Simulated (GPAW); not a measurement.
# Bands by layer and vacuum level of monolayer CdCl2

How far below the vacuum do the levels of monolayer CdCl2 lie, and where along the normal do they sit? Spin–orbit coupling is left out of the bands unless a step names it.

Calculated with GPAW 26.7.0; DFT, PBEsol, PAW datasets of GPAW, plane waves, scalar-relativistic.

Most raw output is cut from this account.

## 1. The starting structure

Symmetry: P-4m2, No. 115, tetragonal system. Conventional cell: a = 4.077 Å, b = 4.077 Å, c = 5.347 Å, α = 90.00°, β = 90.00°, γ = 90.00°. Nearest to Cd lie 4 Cl at 2.49 Å. Nearest to Cl lie 2 Cd at 2.49 Å. Farther neighbours and most contacts between anions are not listed.

Structure file:

```xyz
3
Lattice="4.0771 0.0000 0.0000 0.0000 4.0771 0.0000 0.0000 0.0000 5.3466" Properties=species:S:1:pos:R:3 pbc="T T T"
Cd    2.0385    2.0385    2.6733
Cl    2.0385    0.0000    4.1107
Cl    0.0000    2.0385    1.2358
```

## 2. The crystal that the slab is cut from

The crystal itself, as given and without relaxation, is the reference for what the surface changes.

run.py reads:

```python
import json
import numpy as np
from ase import Atoms
from ase.parallel import paropen
from gpaw import GPAW, PW, FermiDirac, Mixer, MixerDif, setup_paths

setup_paths.insert(0, '.')
atoms = Atoms(['Cd', 'Cl', 'Cl'],
              cell=[[4.077076, 0.0, 0.0], [0.0, 4.077076, 0.0], [0.0, 0.0, 5.346556]],
              scaled_positions=[[0.5, 0.5, 0.5], [0.5, 0.0, 0.768851], [0.0, 0.5, 0.231149]],
              pbc=(True, True, True))
params = dict(mode=PW(420),
              xc='PBEsol',
              kpts={'size': (6, 6, 4), 'gamma': True},
              occupations=FermiDirac(0.02),
              nbands=-4,
              maxiter=200,
              txt='gs.txt')
atoms.calc = calc = GPAW(**params)
atoms.get_potential_energy()
ef = calc.get_fermi_level()
nk, ns = len(calc.get_ibz_k_points()), calc.get_number_of_spins()
out = dict(free=atoms.get_potential_energy(force_consistent=True), ef=ef, nel=calc.get_number_of_electrons(), cell=atoms.cell[:], frac=atoms.get_scaled_positions(wrap=False),
           eig=[[calc.get_eigenvalues(k, s) for k in range(nk)] for s in range(ns)], forces=atoms.get_forces(apply_constraint=False))
with paropen('out.json', 'w') as f:
    json.dump(out, f, default=lambda a: a.tolist())
```

Command:

```console
gpaw-setup -f PBEsol Cd > setup.log
gpaw-setup -f PBEsol Cl > setup.log
OMP_NUM_THREADS=1 mpirun -n 4 gpaw python run.py > run.log
```

Elapsed: 5.9 s, on 4 MPI ranks of Arm Neoverse V1, shared host; 23 s of CPU time.

A gap read on the k-mesh alone can miss the band edges.

This step gave:

| Quantity | Value |
| --- | --- |
| free energy | -8.206 eV |
| Fermi energy | 1.284 eV |
| gap on the k-mesh | 2.907 eV |

At this level the gap is 2.91 eV on the k-mesh of the self-consistent run, which can miss the band edges.

## 3. Relaxing the atoms

System of this step: CdCl2. The cell holds 3 atoms: 2 Cl and 1 Cd. Its edges and angles: a = 4.077 Å, b = 4.077 Å, c = 17.875 Å, α = 90.0°, β = 90.0°, γ = 90.0°. It derives from CdCl2. How the cell was made: sheets cut from a layered crystal; 1 sheet. Regions: L1, 1 atom (1 Cl); L2, 1 atom (1 Cd); L3, 1 atom (1 Cl). Vacuum lies along c.

Levels and vacuum steps follow bond lengths, so the atoms are relaxed first.

run.py reads:

```python
import json
import numpy as np
from ase import Atoms
from ase.parallel import paropen
from gpaw import GPAW, PW, FermiDirac, Mixer, MixerDif, setup_paths
from ase.constraints import FixAtoms
from ase.optimize import BFGS
from ase.filters import FrechetCellFilter

setup_paths.insert(0, '.')
atoms = Atoms(['Cl', 'Cd', 'Cl'],
              cell=[[4.077076, 0.0, 0.0], [0.0, 4.077076, 0.0], [0.0, 0.0, 17.874857]],
              scaled_positions=[[0.5, 0.0, 0.580416], [0.5, 0.5, 0.5], [0.0, 0.5, 0.419584]],
              pbc=(True, True, True))
params = dict(mode=PW(420),
              xc='PBEsol',
              kpts={'size': (6, 6, 1), 'gamma': True},
              occupations=FermiDirac(0.02),
              nbands=-8,
              maxiter=200,
              txt='gs.txt',
              mixer=Mixer(0.05, 8, 80))
atoms.calc = calc = GPAW(**params)
opt = BFGS(FrechetCellFilter(atoms, mask=[1, 1, 0, 0, 0, 1]), trajectory='relax.traj', logfile='relax.log')
done = opt.run(fmax=0.03, steps=45)
atoms.get_potential_energy()
ef = calc.get_fermi_level()
nk, ns = len(calc.get_ibz_k_points()), calc.get_number_of_spins()
out = dict(free=atoms.get_potential_energy(force_consistent=True), ef=ef, nel=calc.get_number_of_electrons(), cell=atoms.cell[:], frac=atoms.get_scaled_positions(wrap=False),
           eig=[[calc.get_eigenvalues(k, s) for k in range(nk)] for s in range(ns)], forces=atoms.get_forces(apply_constraint=False), done=bool(done))
out['v'] = calc.get_electrostatic_potential().mean(axis=(0, 1))
with paropen('out.json', 'w') as f:
    json.dump(out, f, default=lambda a: a.tolist())
```

Command:

```console
gpaw-setup -f PBEsol Cl > setup.log
gpaw-setup -f PBEsol Cd > setup.log
OMP_NUM_THREADS=1 mpirun -n 4 gpaw python run.py > run.log
```

It took 66 s on 4 MPI ranks; 4.4 min of CPU time.

The steps of the relaxation:

```
step  energy less that of the first step (eV)  largest force (eV/Å)  volume (Å³)
   1                                   0.0000                0.1608       297.13
   2                                  -0.0035                0.1382       295.85
   3                                  -0.0028                0.3032       282.95
   4                                  -0.0100                0.1979       285.09
   5                                  -0.0119                0.1709       285.08
   6                                  -0.0160                0.1000       280.47
   7                                  -0.0165                0.0618       276.80
   8                                   0.0474                0.1130       247.10
   9                                   0.0024                0.0038       261.31
```

```csv
cell as run,before,after,change
a (Å),4.077,3.823,-6.2 %
b (Å),4.077,3.823,-6.2 %
```

The atoms that moved most (Å, along periodic axes as changes of fractional coordinates times the final cell, across vacuum about the mean position):

```
atom     dx     dy      dz  length
 Cl1  0.000  0.000   0.108   0.108
 Cl3  0.000  0.000  -0.108   0.108
```

Final coordinates:

```xyz
3
Lattice="3.8235 0.0000 0.0000 0.0000 3.8235 0.0000 0.0000 0.0000 17.8749" Properties=species:S:1:pos:R:3
Cl    1.9117    0.0000   10.4825
Cd    1.9117    1.9117    8.9374
Cl    0.0000    1.9117    7.3923
```

Numbers from this step:

* free energy: -8.184 eV
* Fermi energy: -4.444 eV
* gap on the k-mesh: 3.654 eV
* ionisation potential, upper face: 7.847 eV
* upper vacuum level less the lowest empty level (Kohn–Sham affinity): 4.193 eV
* ionisation potential, lower face: 7.847 eV

The cell shrank by 6.2 % in its periodic edges. The energy rose by 0.002 eV over the steps, and the largest move was 0.11 Å (Cl1).

## 4. Bands by layer

The main run: bands along the zone's path, the DOS and the planar potential.

run.py reads:

```python
import json
import numpy as np
from ase import Atoms
from ase.parallel import paropen
from gpaw import GPAW, PW, FermiDirac, Mixer, MixerDif, setup_paths

setup_paths.insert(0, '.')
atoms = Atoms(['Cl', 'Cd', 'Cl'],
              cell=[[3.823486, -0.0, 0.0], [-0.0, 3.823486, 0.0], [0.0, 0.0, 17.874857]],
              scaled_positions=[[0.5, -0.0, 0.586441], [0.5, 0.5, 0.5], [0.0, 0.5, 0.413559]],
              pbc=(True, True, True))
params = dict(mode=PW(420),
              xc='PBEsol',
              kpts={'size': (8, 8, 1), 'gamma': True},
              occupations=FermiDirac(0.02),
              nbands=-8,
              maxiter=200,
              txt='gs.txt',
              mixer=Mixer(0.05, 8, 80))
atoms.calc = calc = GPAW(**params)
atoms.get_potential_energy()
ef = calc.get_fermi_level()
nk, ns = len(calc.get_ibz_k_points()), calc.get_number_of_spins()
out = dict(free=atoms.get_potential_energy(force_consistent=True), ef=ef, nel=calc.get_number_of_electrons(), cell=atoms.cell[:], frac=atoms.get_scaled_positions(wrap=False),
           eig=[[calc.get_eigenvalues(k, s) for k in range(nk)] for s in range(ns)], forces=atoms.get_forces(apply_constraint=False))
out['v'] = calc.get_electrostatic_potential().mean(axis=(0, 1))
out['site_potential'] = calc.get_atomic_electrostatic_potentials()
dos = calc.dos(shift_fermi_level=False)
e = ef + np.arange(-30, 12, 0.05)
out['e'], out['dos'] = e - ef, dos.raw_dos(e, width=0.12)
kpts = [[0.5, 0.5, 0.0], [0.475, 0.475, 0.0], [0.45, 0.45, 0.0], [0.425, 0.425, 0.0], ..., [0.5, 0.464286, 0.0]]  # list cut here
bands = calc.fixed_density(kpts=kpts, symmetry='off', txt='bands.txt', convergence={'bands': -2})
out['band_e'] = [[bands.get_eigenvalues(k, s) for k in range(len(kpts))] for s in range(ns)]
bands.write('bands.gpw', mode='all')
with paropen('out.json', 'w') as f:
    json.dump(out, f, default=lambda a: a.tolist())
```

It took 47 s on 4 MPI ranks; 3.1 min of CPU time.

This step gave:

| Quantity | Value |
| --- | --- |
| free energy | -8.185 eV |
| Fermi energy | -3.153 eV |
| ionisation potential, upper face | 7.846 eV |
| upper vacuum level less the lowest empty level (Kohn–Sham affinity) | 4.192 eV |
| ionisation potential, lower face | 7.846 eV |

A(k,E), total over k along the path and E. Zero: valence-band maximum.

Values in eV⁻¹, 12 rows by 16 columns, each cell a mean:
```
2.25 1.23 0.32 0.08 0.13 0.78 0.89 0.89 0.38 0.08 0.10 0.11 0.12 0.35 1.24 2.24
0.14 0.23 0.70 0.84 0.28 0.07 0.09 0.08 0.08 0.40 0.79 0.84 0.86 0.71 0.24 0.14
0.03 0.03 0.03 0.08 0.66 0.83 0.63 0.77 0.85 0.54 0.14 0.09 0.05 0.03 0.03 0.03
0.02 0.02 0.02 0.02 0.04 0.10 0.31 0.18 0.05 0.03 0.03 0.02 0.02 0.02 0.02 0.02
0.02 0.02 0.02 0.03 0.03 0.04 0.05 0.04 0.04 0.03 0.03 0.03 0.03 0.02 0.02 0.02
0.04 0.04 0.05 0.06 0.07 0.10 0.12 0.11 0.09 0.08 0.08 0.07 0.06 0.05 0.04 0.04
0.14 0.19 0.42 1.19 1.78 2.04 2.13 2.09 1.87 1.49 1.40 1.39 1.06 0.54 0.20 0.14
3.37 3.31 3.12 2.59 2.55 2.45 2.38 2.39 2.31 2.22 2.26 2.28 2.59 2.78 3.09 3.36
1.13 1.14 1.12 0.92 0.41 0.31 0.34 0.32 0.56 0.93 0.94 0.95 0.97 1.33 1.36 1.14
0.92 0.91 0.91 0.88 0.83 0.75 0.71 0.73 0.83 0.89 0.84 0.78 0.83 0.87 0.91 0.92
0.09 0.08 0.06 0.05 0.04 0.03 0.03 0.03 0.04 0.06 0.13 0.20 0.15 0.10 0.09 0.09
0.02 0.02 0.02 0.02 0.02 0.01 0.01 0.01 0.02 0.02 0.02 0.02 0.02 0.02 0.02 0.02
```
Columns: k along the path (Å⁻¹) from 0 to 2.81; rows upwards: E (eV) from -5.63 to 6.66.

A(k,E), top over k along the path and E. Zero: valence-band maximum.

Values in eV⁻¹, 12 rows by 16 columns, each cell a mean:
```
0.54 0.28 0.07 0.02 0.04 0.27 0.30 0.29 0.12 0.02 0.02 0.02 0.03 0.08 0.30 0.54
0.03 0.05 0.16 0.19 0.07 0.02 0.03 0.02 0.02 0.11 0.21 0.22 0.21 0.16 0.05 0.03
0.01 0.01 0.01 0.02 0.16 0.21 0.16 0.20 0.23 0.15 0.04 0.03 0.01 0.01 0.01 0.01
0.01 0.01 0.01 0.01 0.01 0.03 0.08 0.05 0.02 0.01 0.01 0.01 0.01 0.01 0.01 0.01
0.01 0.01 0.01 0.01 0.01 0.01 0.02 0.02 0.01 0.01 0.01 0.01 0.01 0.01 0.01 0.01
0.01 0.01 0.02 0.02 0.03 0.04 0.05 0.04 0.03 0.03 0.02 0.02 0.02 0.02 0.01 0.01
0.05 0.07 0.16 0.46 0.71 0.83 0.87 0.86 0.72 0.45 0.39 0.37 0.15 0.09 0.06 0.05
1.17 1.17 1.12 0.94 0.93 0.90 0.88 0.89 1.00 1.16 1.20 1.22 1.40 1.18 1.08 1.17
0.43 0.42 0.41 0.33 0.14 0.10 0.10 0.10 0.15 0.29 0.34 0.35 0.36 0.58 0.61 0.45
0.27 0.26 0.26 0.25 0.23 0.21 0.19 0.19 0.18 0.14 0.11 0.10 0.11 0.13 0.19 0.26
0.03 0.02 0.02 0.01 0.01 0.01 0.01 0.01 0.01 0.01 0.02 0.03 0.02 0.02 0.02 0.03
0.01 0.01 0.01 0.01 0.01 0.00 0.00 0.00 0.00 0.01 0.01 0.01 0.01 0.01 0.01 0.01
```
Columns: k along the path (Å⁻¹) from 0 to 2.81; rows upwards: E (eV) from -5.63 to 6.66.

A(k,E), middle over k along the path and E. Zero: valence-band maximum.

Ten even steps from '0' (0.00 eV⁻¹) to '9' (0.89 eV⁻¹), each cell a mean:
```
994100000010001100000000011589
776630000001110000000000136677
000135300000000000001135531000
000000242000000014555531000000
000000002420002441000000000000
000000000024442000000000000000
000000000000000000000000000000
000000000000000000000000000000
000000000000000000000000000000
000000000000000000000000000000
000000000000000000000000000000
000000000000000000000000000000
000011222222222222221111100000
333333222333333222333344445433
665433332100001221000001233466
111111000000000002233333221111
000000123344444320000000000000
444444321000000123321112233444
000000000000000000012222110000
000000000000000000000000000000
000000000000000000000000000000
000000000000000000000000000000
```
Columns: k along the path (Å⁻¹) from 0 to 2.81; rows upwards: E (eV) from -5.63 to 6.66.

Peaks of A(k,E) at the labelled points: for each region the eleven nearest the zero at most, each over 6 % of that point's highest, and the highest may be left out; weight and spread sum the levels within three half widths or 0.3 eV, so near peaks share levels. Peaks of the spectral function, the first 40 of 55 rows:

| point | weight on | E (eV) | A (1/eV) | weight near the peak | rms spread of levels (eV) |
| --- | --- | --- | --- | --- | --- |
| M | total | -3.3 | 3.203 | 1 | 0 |
| M | total | -2.06 | 3.348 | 1 | 0 |
| M | total | -1.28 | 7.398 | 4 | 0.126 |
| M | total | -1.06 | 6.531 | 4 | 0.126 |
| M | total | 5.94 | 3.335 | 1 | 0 |
| M | total | 6.56 | 6.42 | 2 | 0 |
| M | top | -3.3 | 0.907 | 0.282 | 0 |
| M | top | -2.06 | 1.336 | 0.404 | 0 |
| M | top | -1.28 | 2.202 | 1.382 | 0.124 |
| M | top | -1.04 | 2.55 | 1.382 | 0.124 |
| M | top | 5.94 | 0.741 | 0.221 | 0 |
| M | top | 6.56 | 1.602 | 0.5 | 0 |
| M | middle | -3.3 | 0.875 | 0.276 | 0 |
| M | middle | -2.06 | 0.193 | 0.05 | 0 |
| M | middle | -1.28 | 1.561 | 0.575 | 0.09 |
| M | middle | 5.94 | 1.416 | 0.431 | 0 |
| M | middle | 6.56 | 2.003 | 0.621 | 0 |
| Γ | total | -2.68 | 3.218 | 1 | 0 |
| Γ | total | -0.94 | 6.665 | 2 | 0 |
| Γ | total | -0.58 | 3.802 | 1 | 0 |
| Γ | total | 0 | 6.527 | 2 | 0 |
| Γ | total | 3.64 | 3.175 | 1 | 0 |
| Γ | total | 6.02 | 3.213 | 1 | 0 |
| Γ | top | -2.68 | 0.871 | 0.269 | 0 |
| Γ | top | -0.94 | 2.56 | 0.772 | 0 |
| Γ | top | -0.58 | 1.279 | 0.324 | 0 |
| Γ | top | 0 | 2.778 | 0.856 | 0 |
| Γ | top | 3.64 | 0.776 | 0.244 | 0 |
| Γ | top | 6.02 | 1.096 | 0.342 | 0 |
| Γ | middle | -2.68 | 0.88 | 0.276 | 0 |
| Γ | middle | -0.94 | 0.587 | 0.174 | 0 |
| Γ | middle | -0.58 | 0.45 | 0.127 | 0 |
| Γ | middle | 0 | 0.251 | 0.072 | 0 |
| Γ | middle | 3.64 | 0.908 | 0.287 | 0 |
| Γ | middle | 6.02 | 0.383 | 0.12 | 0 |
| X | total | -3.52 | 3.21 | 1 | 0 |
| X | total | -2.08 | 3.26 | 1 | 0 |
| X | total | -0.92 | 4.129 | 2 | 0.098 |
| X | total | -0.74 | 4.539 | 3 | 0.164 |
| X | total | -0.54 | 4.159 | 2 | 0.103 |

From the valence-band maximum. Table of planar mean, electrostatic potential by z:

```
z (Å)  planar mean, electrostatic potential (eV)
  0.0                                       7.85
  0.5                                       7.85
  1.0                                       7.85
  1.5                                       7.85
  2.0                                       7.85
  2.5                                       7.85
  3.0                                       7.85
  3.5                                       7.85
  4.0                                       7.85
  4.5                                       7.84
  5.0                                       7.84
  5.5                                       7.80
  6.0                                       7.57
  6.5                                       6.32
  7.0                                      0.190
  7.5                                      -6.36
  8.0                                      0.827
  8.5                                      -2.53
  9.0                                      -7.37
  9.5                                     -0.750
 10.0                                     -0.210
 10.5                                      -6.87
 11.0                                       2.59
 11.5                                       6.86
 12.0                                       7.67
 12.5                                       7.81
 13.0                                       7.84
 13.5                                       7.85
 14.0                                       7.85
 14.5                                       7.85
 15.0                                       7.85
 15.5                                       7.85
 16.0                                       7.85
 16.5                                       7.85
 17.0                                       7.85
 17.5                                       7.85
```

The DOS has structure finer than the step of the table below, so its rows give means over 1 eV, whole bins alone (the curve runs from -14.7 to 7.91 eV). Peaks (eV: height): -13.2: 13.7, -6.1: 17.8, -3.3: 3.91, -0.8: 9.21, -0.2: 4.99, 7.1: 3.88, 7.5: 5.08.

Table of DOS by E, zero at the valence-band maximum; means over each step:

E (eV), DOS (states/eV/cell) and a bar:
```
      -14        0.1 
      -13        3.9 ##############
      -12        0.0 
      -11        0.0 
      -10        0.0 
       -9        0.0 
       -8        0.0 
       -7        1.4 #####
       -6        8.6 ##############################
       -5        0.0 
       -4        0.1 
       -3        1.9 #######
       -2        2.0 #######
       -1        6.0 #####################
        0        2.1 #######
        1        0.0 
        2        0.0 
        3        0.0 
        4        0.4 #
        5        1.1 ####
        6        0.6 ##
        7        2.2 ########
```

Electrostatic potential energy averaged over the atom's compensation charge by atom:

```csv
atom,electrostatic potential energy averaged over the atom's compensation charge (eV)
Cl1,-193
Cd2,-98
Cl3,-193
```

States with weight above 0.08 nearest the zero at M of the zone, within the window kept, -3.5 to 6.7 eV (levels that the program groups as degenerate share a row):

```
E (eV)  weight, total  weight, top  weight, middle
 -3.31           1.00         0.28            0.28
 -2.06           1.00         0.40            0.05
 -1.28           2.00         0.56            0.47
 -1.07           1.00         0.40            0.07
 -0.99           1.00         0.42            0.03
  5.95           1.00         0.22            0.43
  6.57           2.00         0.50            0.62
```

States with weight above 0.08 nearest the zero at Γ of the zone, within the window kept, -3.5 to 6.7 eV (levels that the program groups as degenerate share a row):

```
E (eV)  weight, total  weight, top  weight, middle
 -2.68           1.00         0.27            0.28
 -0.94           2.00         0.77            0.17
 -0.57           1.00         0.32            0.13
  0.00           2.00         0.86            0.07
  3.65           1.00         0.24            0.29
  6.02           1.00         0.34            0.12
```

States with weight above 0.08 nearest the zero at X of the zone, within the window kept, -3.5 to 6.7 eV (levels that the program groups as degenerate share a row):

| E (eV) | weight, total | weight, top | weight, middle |
| --- | --- | --- | --- |
| -3.51 | 1.00 | 0.10 | 0.23 |
| -2.07 | 1.00 | 0.37 | 0.20 |
| -0.93 | 1.00 | 0.50 | 0.12 |
| -0.73 | 1.00 | 0.44 | 0.10 |
| -0.53 | 1.00 | 0.80 | 0.07 |
| -0.07 | 1.00 | 0.00 | 0.04 |
| 4.91 | 1.00 | 0.27 | 0.36 |

The largest force component on a free atom is 0.006 eV/Å, so the atoms are at rest for these settings too.

(Part 1 of 2 ends here.)

[Logs are printed without paths, hosts, clocks, repeated set-up lines and the standing remarks that a program may print on its own settings, such as how far it seeks lower states.]

[Hosts, paths, dates, database ids (printed as entryN), source tags and the programs' standing remarks are cut or masked in the printed files.]

[Maps of the electrostatic potential energy from the unnamed code leave out the sawtooth potential of an applied field or a dipole correction, so their vacuum need not be flat; work functions include it.]
